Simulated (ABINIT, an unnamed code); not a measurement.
An input for ABINIT 10.8.3.22 (patched build) (LaAlH6 (R-3m)):

```
acell 3*1.0 Angstrom
rprim 
  3.258000458606 1.881007441796 2.097130288200
  -3.258000458606 1.881007441796 2.097130288200
  -0.000000000000 -3.762014883593 2.097130288200
ntypat 3
znucl 57 13 1
natom 8
typat 1 2 3 3 3 3 3 3
xred 
  0.500000000000 0.500000000000 0.500000000000
  0.000000000000 0.000000000000 0.000000000000
  0.939950120000 0.291822870000 0.291822870000
  0.291822870000 0.939950120000 0.291822870000
  0.291822870000 0.291822870000 0.939950120000
  0.060049880000 0.708177130000 0.708177130000
  0.708177130000 0.060049880000 0.708177130000
  0.708177130000 0.708177130000 0.060049880000
pp_dirpath "pseudos"
pseudos "La.upf, Al.upf, H.upf"
ecut 50
ngkpt 4 4 4
nshiftk 1
shiftk 0.11 0.21 0.31
kptopt 3
chksymbreak 0
istwfk *1
occopt 1
irdwfk 1
optdriver 99
bs_calctype 1
mbpt_sciss 0.999 eV
bs_loband 6
nband 24
bs_exchange_term 1
bs_coulomb_term 21
bs_coupling 0
bs_algorithm 2
bs_freq_mesh 0 10 0.1 eV
zcut 0.15 eV
ecuteps 3
ecutwfn 25
inclvkb 2
mdf_epsinf 6.44
irdden 1
bs_haydock_niter 300
bs_haydock_tol -0.02 0
indata_prefix "in"
outdata_prefix "out"
tmpdata_prefix "tmp"
```

```sh
abinit run.abi > log
```

Q: Estimate wall time and host memory on 1 MPI rank of Arm Neoverse V1, shared host.

It took 27 min; on shared hardware allow 13 min to 54 min. Peak host memory was 0.75 GiB.

The kernel grows as the square of the matrix size, and full diagonalisation as its cube.

[Paths, hosts, dates, memory and timing lines, banners, echoed tables and standing remarks are left out of the program output.]

[Logs are printed without paths, hosts, clocks, repeated set-up lines and the standing remarks that a program may print on its own settings, such as how far it seeks lower states.]

[Runs of the session that timed out or met a known fault of the program may be left out.]

[Hosts, paths, dates, database ids (printed as entryN), source tags and the programs' standing remarks are cut or masked in the printed files.]

[G0W0 gaps are taken among the corrected bands and points alone; a level outside them can change the order at an edge.]

[Where the unnamed code stands beside ABINIT at settings called matched, ABINIT's density can come from a denser mesh and the files from another edition; pairs whose starting gaps differed by over 0.03 eV were left out, so agreement reads better than it is.]
